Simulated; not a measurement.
# Band extrema and thermoelectric coefficients of TlBr

Wanted: the gap, valleys, effective masses and constant-relaxation-time transport of TlBr.

Calculated with an electronic-structure code; DFT PBE, scalar-relativistic, plane waves, PseudoDojo norm-conserving pseudopotentials.

## (1) The starting structure

The structure is cubic, space group Pm-3m (No. 221). The conventional cell has a = 3.980 Å, b = 3.980 Å, c = 3.980 Å, α = 90.00°, β = 90.00°, γ = 90.00°. Nearest to Tl lie 8 Br at 3.45 Å. Nearest to Br lie 8 Tl at 3.45 Å. Farther neighbours and most contacts between anions are not listed.

## (2) A first look on a coarse mesh

A coarse mesh with broad smearing shows cheaply whether there is a gap and how far the cell is from rest. The later settings follow from it.

input.yaml reads:

```yaml
crystal:
  lattice:
    - [3.98, 0.0, 0.0]
    - [0.0, 3.98, 0.0]
    - [0.0, 0.0, 3.98]
  atoms:
    - { symbol: Tl, position: [0.0, 0.0, 0.0] }
    - { symbol: Br, position: [0.5, 0.5, 0.5] }
kpoints:
  mp_grid: { grid: [4, 4, 4] }
hamiltonian:
  xc: pbe
  pseudopotentials: { kind: nc, accuracy: standard }
scf:
  occupations: { method: gaussian, width: 0.05 }
output:
  forces: true
  stress: true
  eigenvalues: true
```

On the command line:

```bash
$ dft run input.yaml --threads 4 --pin off --max-ram 9216MiB --backend cpu --events-out ev --progress --plain --runs-dir out
```

Numbers of over 12 decimals in the logs are rounded to 6 here.

Output:

```text
Engine: dft, x86_64-unknown-linux-gnu
Pseudopotentials: kind: nc
Pseudopotential: Tl, nc, valence charge 13, recommended cutoff 820 eV (normal), Tl.nc.paw (PseudoDojo's, or run here from an input of PseudoDojo's; its table is named by hamiltonian.pseudopotentials.accuracy)
Pseudopotential: Br, nc, valence charge 7, recommended cutoff 625.861884 eV (normal), Br.nc.paw (PseudoDojo's, or run here from an input of PseudoDojo's; its table is named by hamiltonian.pseudopotentials.accuracy)
Functional definition: PBE
  parameter kappa = 0.804
  parameter beta = 0.066725
  exchange = pbe_x(kappa = kappa, mu = beta*pi^2/3)
  correlation = pbe_c(beta = beta)
Crystal: 2 atoms, lattice volume = 63.045 Å³
Basis set: ecut = 820 eV, 3407 PW (Γ), exchange–correlation on 80×80×80 points (8 copies of the dense FFT grid, shifted against one another)
Bands: 14, of which v1, the nominal top of the filled ones, is band 10 counted from 1 (9 counted from 0)
Symmetry: 48 space group operations
Space group: Pm-3m (ITA 221), of the structure as read, at distance tolerance 4.0e-5 Å
k-points: 10 of 64
Non-local potential: Tl, projectors of the file, l = 0: 3, l = 1: 2, l = 2: 2, l = 3: 1
Non-local potential: Br, projectors of the file, l = 0: 2, l = 1: 2, l = 2: 2
Initial density: superposition of atomic densities (chi_scale 0.1, normalization cell, long waves kept (reshape's long-wave potential 0.00 eV rms))
Initial wavefunctions: pseudopotential atomic-orbital guess
Functional: x = pbe(κ = 0.804, μ = 0.219515), c = pbe(β = 0.066725)
SCF iter   1: F=—  HF=-2078.363458 eV  |F-HF|=—  |Δ(HF+E_count)|=         —  Δρ=3.12e-2  dr2=1.05e0  ethr=3.10e-3  ⟨swp⟩=6.5  Hψ=871  notcnv=0
preconditioner: auto → Resta (q_TF=auto, 2.253 Å⁻¹)  ε∞=3.4  [insulator: Δε(μ)=1.412 eV  Ē_g=13.553 eV  σ=0.050 eV  W_gap=1.00  n_scr=18 (ndim 8)  ℏωp=20.9 eV  f_vac=0.000  D(μ)=0.00/eV (n_scr^D=0)  ε∞_Penn≈3.4]
SCF iter   2: F=—  HF=-2078.001959 eV  |F-HF|=—  |Δ(HF+E_count)|=   3.61e-1  Δρ=9.64e-3  dr2=1.11e-1  ethr=3.10e-3  ⟨swp⟩=3.6  Hψ=350  notcnv=0
SCF iter   3: F=—  HF=-2077.962982 eV  |F-HF|=—  |Δ(HF+E_count)|=   3.90e-2  Δρ=3.24e-3  dr2=5.32e-3  ethr=5.53e-4  ⟨swp⟩=2.7  Hψ=307  notcnv=0
SCF iter   4: F=—  HF=-2077.963204 eV  |F-HF|=—  |Δ(HF+E_count)|=   2.22e-4  Δρ=5.95e-4  dr2=3.06e-4  ethr=2.66e-5  ⟨swp⟩=2.3  Hψ=280  notcnv=0
SCF iter   5: F=—  HF=-2077.963244 eV  |F-HF|=—  |Δ(HF+E_count)|=   3.93e-5  Δρ=2.04e-4  dr2=1.92e-5  ethr=1.53e-6  ⟨swp⟩=2.2  Hψ=240  notcnv=0
SCF iter   6: F=—  HF=-2077.963267 eV  |F-HF|=—  |Δ(HF+E_count)|=   2.38e-5  Δρ=4.14e-5  dr2=9.45e-7  ethr=9.62e-8  ⟨swp⟩=2.0  Hψ=240  notcnv=0
SCF iter   7: F=-2077.963267 eV  HF=-2077.963267 eV  |F-HF|=1.25e-9  |Δ(HF+E_count)|=   5.20e-8  Δρ=3.77e-6  dr2=7.93e-9  ethr=5.00e-10  ⟨swp⟩=7.4  Hψ=815  notcnv=0
SCF 1 converged in 7 iterations: F = -2077.963267 eV  dr2 = 7.93e-9
SCF converged after 7 iterations
Free energy (F): -2077.963267 eV
Harris-Foulkes:  -2077.963267 eV  (|F-HF|=1.25e-9)
Internal energy: -2077.963267 eV  (E = F + TS)
E sigma→0 (E₀):  -2077.963267 eV
Fermi energy:    6.262431 eV
--- Per-component energies (eV) ---
  E_band       = -37.860046
  E_kinetic    = 974.231813
  E_local      = -1275.230335  (includes V_loc(G=0)·N_el)
  E_nonlocal   = -119.621265
  E_hartree    = 381.845691
  E_xc         = -656.238541
  E_vxc        = -380.932900  (∫ρ·V_xc dr)
  E_ewald      = -1382.950630
  E_smearing   = -0.000000  (= −TS)
  E_closure    = 0.000000  (closes the sum)
  Σ components = -2077.963267   (vs F -2077.963267, Δ=0.00e0)
--- Forces (eV/Å), atoms counted from 1 ---
  atom   1  Tl    -0.00000000     0.00000000    -0.00000000
  atom   2  Br    -0.00000000    -0.00000000     0.00000000
  max |Σ_I F_I| component: 2.96e-31 eV/Å
--- Stress (GPa, compression-positive) ---
        1.292006       0.000000       0.000000
       -0.000000       1.292006       0.000000
        0.000000       0.000000       1.292006
  P = ⅓ Tr σ = 1.2920 GPa (12.920 kbar)
--- Band table (eV; the first three rows and the last of 10) ---
  k-point 0: bands = [... 6 lower, 0.6751, 4.0386, 4.0386, 4.0386, 12.3514, 12.3514, 12.5514, 12.5514]
  k-point 1: bands = [... 6 lower, 0.2240, 4.2747, 4.2747, 4.4171, 9.4112, 11.8134, 11.8134, 12.7279]
  k-point 2: bands = [... 6 lower, -0.2069, 4.5396, 4.5396, 5.3341, 7.1908, 11.0947, 11.0947, 13.3515]
  k-point 9: bands = [... 6 lower, 2.5649, 3.4220, 3.4220, 3.4220, 7.4744, 7.4744, 7.4744, 18.1475]
```

The job ended after 2.5 s (4 threads of Intel Xeon at 2.50GHz (Skylake/Cascade Lake), shared host; peak memory 0.34 GiB).

A gap read on the k-mesh alone can miss the band edges.

This step gave:

* free energy: -2077.9633 eV
* pressure: 1.292 GPa
* energy per atom: -1038.9816 eV
* volume per atom: 31.52 Å³/atom
* VBM k: 0, 0, -0.5
* CBM k: 0, 0, -0.5
* gap on the ground-state mesh: 1.857 eV
* direct gap on the ground-state mesh: 1.857 eV

The cell starts compressed (1.3 GPa), and the mesh shows a gap of 1.86 eV.

## (3) Run at the given cell

The cell keeps its given size, so that the results do not carry the functional's error in volume. Symmetry or small forces leave the ions in place.

input.yaml, the sections that differ from step 2:

```yaml
kpoints:
  mp_grid: { grid: [8, 8, 8] }
scf:
  occupations: { method: gaussian, width: 0.02 }
output:
  forces: true
  stress: true
  eigenvalues: true
  populations: true
# crystal, hamiltonian: as in step 2
```

Output:

```text
[...]
Crystal: 2 atoms, lattice volume = 63.045 Å³
Basis set: ecut = 820 eV, 3407 PW (Γ), exchange–correlation on 80×80×80 points (8 copies of the dense FFT grid, shifted against one another)
Bands: 14, of which v1, the nominal top of the filled ones, is band 10 counted from 1 (9 counted from 0)
Symmetry: 48 space group operations
[...]
k-points: 35 of 512
[...]
SCF iter   1: F=—  HF=-2078.384940 eV  |F-HF|=—  |Δ(HF+E_count)|=         —  Δρ=3.14e-2  dr2=1.08e0  ethr=3.10e-3  ⟨swp⟩=6.4  Hψ=2936  notcnv=0
[...]
SCF iter   7: F=-2077.975238 eV  HF=-2077.975238 eV  |F-HF|=1.14e-9  |Δ(HF+E_count)|=   3.02e-8  Δρ=3.06e-6  dr2=5.02e-9  ethr=5.00e-10  ⟨swp⟩=7.2  Hψ=2742  notcnv=0
SCF 1 converged in 7 iterations: F = -2077.975238 eV  dr2 = 5.02e-9
SCF converged after 7 iterations
Free energy (F): -2077.975238 eV
[...]
Internal energy: -2077.975238 eV  (E = F + TS)
E sigma→0 (E₀):  -2077.975238 eV
Fermi energy:    6.257625 eV
[...]
--- Stress (GPa, compression-positive) ---
        1.165440       0.000000       0.000000
        0.000000       1.165440       0.000000
        0.000000       0.000000       1.165440
  P = ⅓ Tr σ = 1.1654 GPa (11.654 kbar)
--- Band table (eV; the first three rows and the last of 35) ---
  k-point 0: bands = [... 6 lower, 0.6769, 4.0265, 4.0265, 4.0265, 12.3468, 12.3468, 12.5514, 12.5514]
  k-point 1: bands = [... 6 lower, 0.5424, 4.0930, 4.0930, 4.1118, 11.0909, 12.3338, 12.3338, 12.4441]
  k-point 2: bands = [... 6 lower, 0.2242, 4.2620, 4.2620, 4.4078, 9.4092, 11.8138, 11.8138, 12.7230]
  k-point 34: bands = [... 6 lower, 2.5697, 3.4102, 3.4102, 3.4102, 7.4746, 7.4746, 7.4746, 18.1396]
--- Löwdin populations: 2 sites ---
  site symbol       q [e]
     0     Tl     12.7761
     1     Br      7.1989
  spilling = 0.001253 (of n_electrons = 20.000000)
```

Wall time 5.7 s (4 threads); peak memory 0.42 GiB.

This step gave:

| Property | Result |
| --- | --- |
| free energy | -2077.9752 eV |
| pressure | 1.165 GPa |
| energy per atom | -1038.9876 eV |
| gap on the ground-state mesh | 1.864 eV |
| direct gap on the ground-state mesh | 1.864 eV |

The value for the gap on the ground-state mesh stays at 1.86 eV, as in step 2 (changed since: k-mesh 8×8×8 and smearing width 0.02 eV).

## (4) Band mesh and path

Transport needs the bands over the whole zone. They are solved at fixed density on 12×12×12 points, with empty bands.

input.yaml, the sections that differ from step 3:

```yaml
kpoints:
  mp_grid: { grid: [8, 8, 8] }
  band_path:
    path:
      - [[0.0, 0.0, 0.0], [0.0, 0.5, 0.0], [0.5, 0.5, 0.0], [0.0, 0.0, 0.0], [0.5, 0.5, 0.5], [0.0, 0.5, 0.0]]
      - [[0.5, 0.5, 0.5], [0.5, 0.5, 0.0]]
    npoints: 8
scf:
  occupations: { method: gaussian, width: 0.01 }
  n_extra_bands: 8
output:
  eigenvalues: true
  boltztrap: { nscf_kmesh: [12, 12, 12] }
checkpoint:
  read: start.run
  write: ck
  compress: false
  write_wavefunctions: false
  write_every: 100000
# crystal, hamiltonian: as in step 3
```

Output:

```text
Warning: checkpoint.read: basis.xc_grid differs: saved 2, current 1 (points along each axis for each point of the dense box; where the key is left out runs that use forces, runs that use the stress, dielectric runs by a finite field, finite-displacement phonons, runs of phonons.displacement_patterns under a GGA or a meta-GGA, phonons by method: dfpt, dielectric runs by the response, runs on support functions, runs on [...]
[...]
Crystal: 2 atoms, lattice volume = 63.045 Å³
Basis set: ecut = 820 eV, 3407 PW (Γ)
Bands: 18, of which v1, the nominal top of the filled ones, is band 10 counted from 1 (9 counted from 0)
Symmetry: 48 space group operations
[...]
k-points: 35 of 512
[...]
iter 1 solved again at ethr=3.34e-8 eV; its pass at ethr=3.10e-3 eV (dr2=6.69e-6 eV) is discarded
[...]
SCF iter   2: F=-2077.975238 eV  HF=-2077.975238 eV  |F-HF|=1.09e-9  |Δ(HF+E_count)|=   6.33e-9  Δρ=1.48e-6  dr2=1.09e-9  ethr=2.71e-11  ⟨swp⟩=5.7  Hψ=2519  notcnv=0
SCF 1 converged in 2 iterations: F = -2077.975238 eV  dr2 = 1.09e-9
NSCF: frozen V_eff on 50 k-points
[...]
SCF converged after 2 iterations
Free energy (F): -2077.975238 eV
[...]
Internal energy: -2077.975238 eV  (E = F + TS)
E sigma→0 (E₀):  -2077.975238 eV
Fermi energy:    6.257615 eV
[...]
--- Band table (eV; the first three rows and the last of 35) ---
  k-point 0: bands = [... 6 lower, 0.6768, 4.0265, 4.0265, 4.0265, 12.3468, 12.3468, 12.5514, 12.5514, ... 4 higher]
  k-point 1: bands = [... 6 lower, 0.5424, 4.0930, 4.0930, 4.1118, 11.0909, 12.3338, 12.3338, 12.4441, ... 4 higher]
  k-point 2: bands = [... 6 lower, 0.2242, 4.2620, 4.2620, 4.4078, 9.4092, 11.8138, 11.8138, 12.7230, ... 4 higher]
  k-point 34: bands = [... 6 lower, 2.5697, 3.4102, 3.4102, 3.4102, 7.4746, 7.4746, 7.4746, 18.1396, ... 4 higher]
```

Elapsed: 11 s, on 4 threads; peak memory 0.4 GiB.

Electronic bands along the path, in eV, zero at the Fermi level of the run; v1 is the highest filled band, c1 the lowest empty one:

| point | v4 | v3 | v2 | v1 | c1 | c2 | c3 |
| --- | --- | --- | --- | --- | --- | --- | --- |
| Γ | -5.58 | -2.23 | -2.23 | -2.23 | 6.09 | 6.09 | 6.29 |
| halfway | -6.03 | -2.00 | -2.00 | -1.85 | 3.15 | 5.56 | 5.56 |
| X | -6.46 | -1.73 | -1.73 | -0.93 | 0.93 | 4.84 | 4.84 |
| halfway | -5.93 | -3.03 | -2.05 | -1.69 | 2.47 | 4.18 | 5.46 |
| M | -4.68 | -3.86 | -3.86 | -1.65 | 3.94 | 3.94 | 6.45 |
| halfway | -5.92 | -3.11 | -1.85 | -1.30 | 2.70 | 4.51 | 5.56 |
| Γ | -5.58 | -2.23 | -2.23 | -2.23 | 6.09 | 6.09 | 6.29 |
| halfway | -5.66 | -2.77 | -2.77 | -1.51 | 3.52 | 3.52 | 3.98 |
| R | -3.69 | -2.85 | -2.85 | -2.85 | 1.22 | 1.22 | 1.22 |
| halfway | -5.40 | -3.00 | -2.36 | -2.33 | 2.56 | 2.71 | 4.90 |
| X | -6.46 | -1.73 | -1.73 | -0.93 | 0.93 | 4.84 | 4.84 |
| jump to R | -3.69 | -2.85 | -2.85 | -2.85 | 1.22 | 1.22 | 1.22 |
| halfway | -4.28 | -3.42 | -3.42 | -2.31 | 2.49 | 2.49 | 3.20 |
| M | -4.68 | -3.86 | -3.86 | -1.65 | 3.94 | 3.94 | 6.45 |

The electronic bands as a text plot (rows in eV):

```
    6.2 |++          +++++     ++++                             +
    5.6 |+ ++       +     +++++ ++ ++                +++
    5.1 |    +++ +++           +     +              +   +      +
    4.6 | +     ++++        ++++     +++                ++
    4.0 |  +        ++++++++          +++++           ++      + +
    3.5 |            +  ++    +         ++        ++ +         +
    3.0 |   +             + ++             ++       +        ++
    2.4 |    +      +      +              +      +++++      ++
    1.9 |     +    +                       +++   +++  ++   ++
    1.3 |      + ++                          +++++      + ++
    0.8 |       +                                        +
    0.3 |
   -0.3 |
   -0.8 |      ***                                      **
   -1.4 |    **   **        ***      *****            **
   -1.9 | ************************ **     *          *****    ***
   -2.4 |**       **      *    *********   **     *** **    **
   -3.0 |           **      ***         **************    ***
   -3.5 |            ** ****                  **          *  ***
   -4.0 |             ****                   *  **         ***  *
   -4.6 |              *                   **     **          ***
   -5.1 |            ** **                *
   -5.7 |***              ****************          **
   -6.2 |   *********                                 ****
         Γ      X      M          Γ            R        X|R     M
```

The path shows a direct gap of 1.86 eV (valence top at X, conduction bottom at X).

## (5) Locating the extrema

An extremum need not lie on a mesh point. Small steps around each candidate give slope and curvature, and a Newton step moves towards the true extremum.

input.yaml, the sections that differ from step 4:

```yaml
kpoints:
  mp_grid: { grid: [8, 8, 8] }
output:
  eigenvalues: true
  eigenstates:
    kpoints:
      - [0.166666667, 0.166666667, 0.25]
      - [0.208333333, 0.166666667, 0.25]
      - [0.166666667, 0.208333333, 0.25]
      - [0.166666667, 0.166666667, 0.291666667]
      - [0.196129449, 0.196129449, 0.25]
      - [0.196129449, 0.137203884, 0.25]
      - [0.196129449, 0.166666667, 0.279462783]
      - [0.196129449, 0.166666667, 0.220537217]
      - [0.166666667, 0.196129449, 0.279462783]
      - [0.166666667, 0.196129449, 0.220537217]
      - [0.125, 0.166666667, 0.25]
      - [0.166666667, 0.125, 0.25]
      - [0.166666667, 0.166666667, 0.208333333]
      - [0.137203884, 0.137203884, 0.25]
      - [0.137203884, 0.196129449, 0.25]
      - [0.137203884, 0.166666667, 0.220537217]
      - [0.137203884, 0.166666667, 0.279462783]
      - [0.166666667, 0.137203884, 0.220537217]
      - [0.166666667, 0.137203884, 0.279462783]
# crystal, hamiltonian, scf, checkpoint: as in step 4
```

Output:

```text
[...]
Crystal: 2 atoms, lattice volume = 63.045 Å³
Basis set: ecut = 820 eV, 3407 PW (Γ)
Bands: 18, of which v1, the nominal top of the filled ones, is band 10 counted from 1 (9 counted from 0)
Symmetry: 48 space group operations
[...]
k-points: 35 of 512
[...]
SCF iter   2: F=-2077.975238 eV  HF=-2077.975238 eV  |F-HF|=1.09e-9  |Δ(HF+E_count)|=   6.33e-9  Δρ=1.48e-6  dr2=1.09e-9  ethr=2.71e-11  ⟨swp⟩=5.7  Hψ=2519  notcnv=0
SCF 1 converged in 2 iterations: F = -2077.975238 eV  dr2 = 1.09e-9
[...]
SCF converged after 2 iterations
Free energy (F): -2077.975238 eV
[...]
Internal energy: -2077.975238 eV  (E = F + TS)
E sigma→0 (E₀):  -2077.975238 eV
Fermi energy:    6.257615 eV
[...]
--- Band table (eV; the first three rows and the last of 35) ---
  k-point 0: bands = [... 6 lower, 0.6768, 4.0265, 4.0265, 4.0265, 12.3468, 12.3468, 12.5514, 12.5514, ... 4 higher]
  k-point 1: bands = [... 6 lower, 0.5424, 4.0930, 4.0930, 4.1118, 11.0909, 12.3338, 12.3338, 12.4441, ... 4 higher]
  k-point 2: bands = [... 6 lower, 0.2242, 4.2620, 4.2620, 4.4078, 9.4092, 11.8138, 11.8138, 12.7230, ... 4 higher]
  k-point 34: bands = [... 6 lower, 2.5697, 3.4102, 3.4102, 3.4102, 7.4746, 7.4746, 7.4746, 18.1396, ... 4 higher]
```

It took 6 s on 4 threads; peak memory 0.4 GiB.

## (6) Search between mesh points

input.yaml, the sections that differ from step 5:

```yaml
output:
  eigenvalues: true
  eigenstates:
    kpoints:
      - [0.187839805, 0.187839805, 0.195139756]
      - [0.201728694, 0.187839805, 0.195139756]
      - [0.187839805, 0.201728694, 0.195139756]
      - [0.187839805, 0.187839805, 0.209028645]
      - [0.197660733, 0.197660733, 0.195139756]
      - [0.197660733, 0.178018878, 0.195139756]
      - [0.197660733, 0.187839805, 0.204960683]
      - [0.197660733, 0.187839805, 0.185318828]
      - [0.187839805, 0.197660733, 0.204960683]
      - [0.187839805, 0.197660733, 0.185318828]
      - [0.173950917, 0.187839805, 0.195139756]
      - [0.187839805, 0.173950917, 0.195139756]
      - [0.187839805, 0.187839805, 0.181250867]
      - [0.178018878, 0.178018878, 0.195139756]
      - [0.178018878, 0.197660733, 0.195139756]
      - [0.178018878, 0.187839805, 0.185318828]
      - [0.178018878, 0.187839805, 0.204960683]
      - [0.187839805, 0.178018878, 0.185318828]
      - [0.187839805, 0.178018878, 0.204960683]
# crystal, kpoints, hamiltonian, scf, checkpoint: as in step 5
```

Output:

```text
[...]
Crystal: 2 atoms, lattice volume = 63.045 Å³
Basis set: ecut = 820 eV, 3407 PW (Γ)
Bands: 18, of which v1, the nominal top of the filled ones, is band 10 counted from 1 (9 counted from 0)
Symmetry: 48 space group operations
[...]
k-points: 35 of 512
[...]
--- Band table (eV; the first three rows and the last of 35) ---
  k-point 0: bands = [... 6 lower, 0.6768, 4.0265, 4.0265, 4.0265, 12.3468, 12.3468, 12.5514, 12.5514, ... 4 higher]
  k-point 1: bands = [... 6 lower, 0.5424, 4.0930, 4.0930, 4.1118, 11.0909, 12.3338, 12.3338, 12.4441, ... 4 higher]
  k-point 2: bands = [... 6 lower, 0.2242, 4.2620, 4.2620, 4.4078, 9.4092, 11.8138, 11.8138, 12.7230, ... 4 higher]
  k-point 34: bands = [... 6 lower, 2.5697, 3.4102, 3.4102, 3.4102, 7.4746, 7.4746, 7.4746, 18.1396, ... 4 higher]
[key lines of the parts left out:]
SCF converged after 2 iterations
Free energy (F): -2077.975238 eV
Fermi energy:    6.257615 eV
```

It took 6.2 s on 4 threads; peak memory 0.4 GiB.

[end of part 1 of 2]

[Launcher and loader lines and one remark on files are left out of these logs.]

[Logs are printed without paths, hosts, clocks, repeated set-up lines and the standing remarks that a program may print on its own settings, such as how far it seeks lower states.]

[Hosts, paths, dates, database ids (printed as entryN), source tags and the programs' standing remarks are cut or masked in the printed files.]
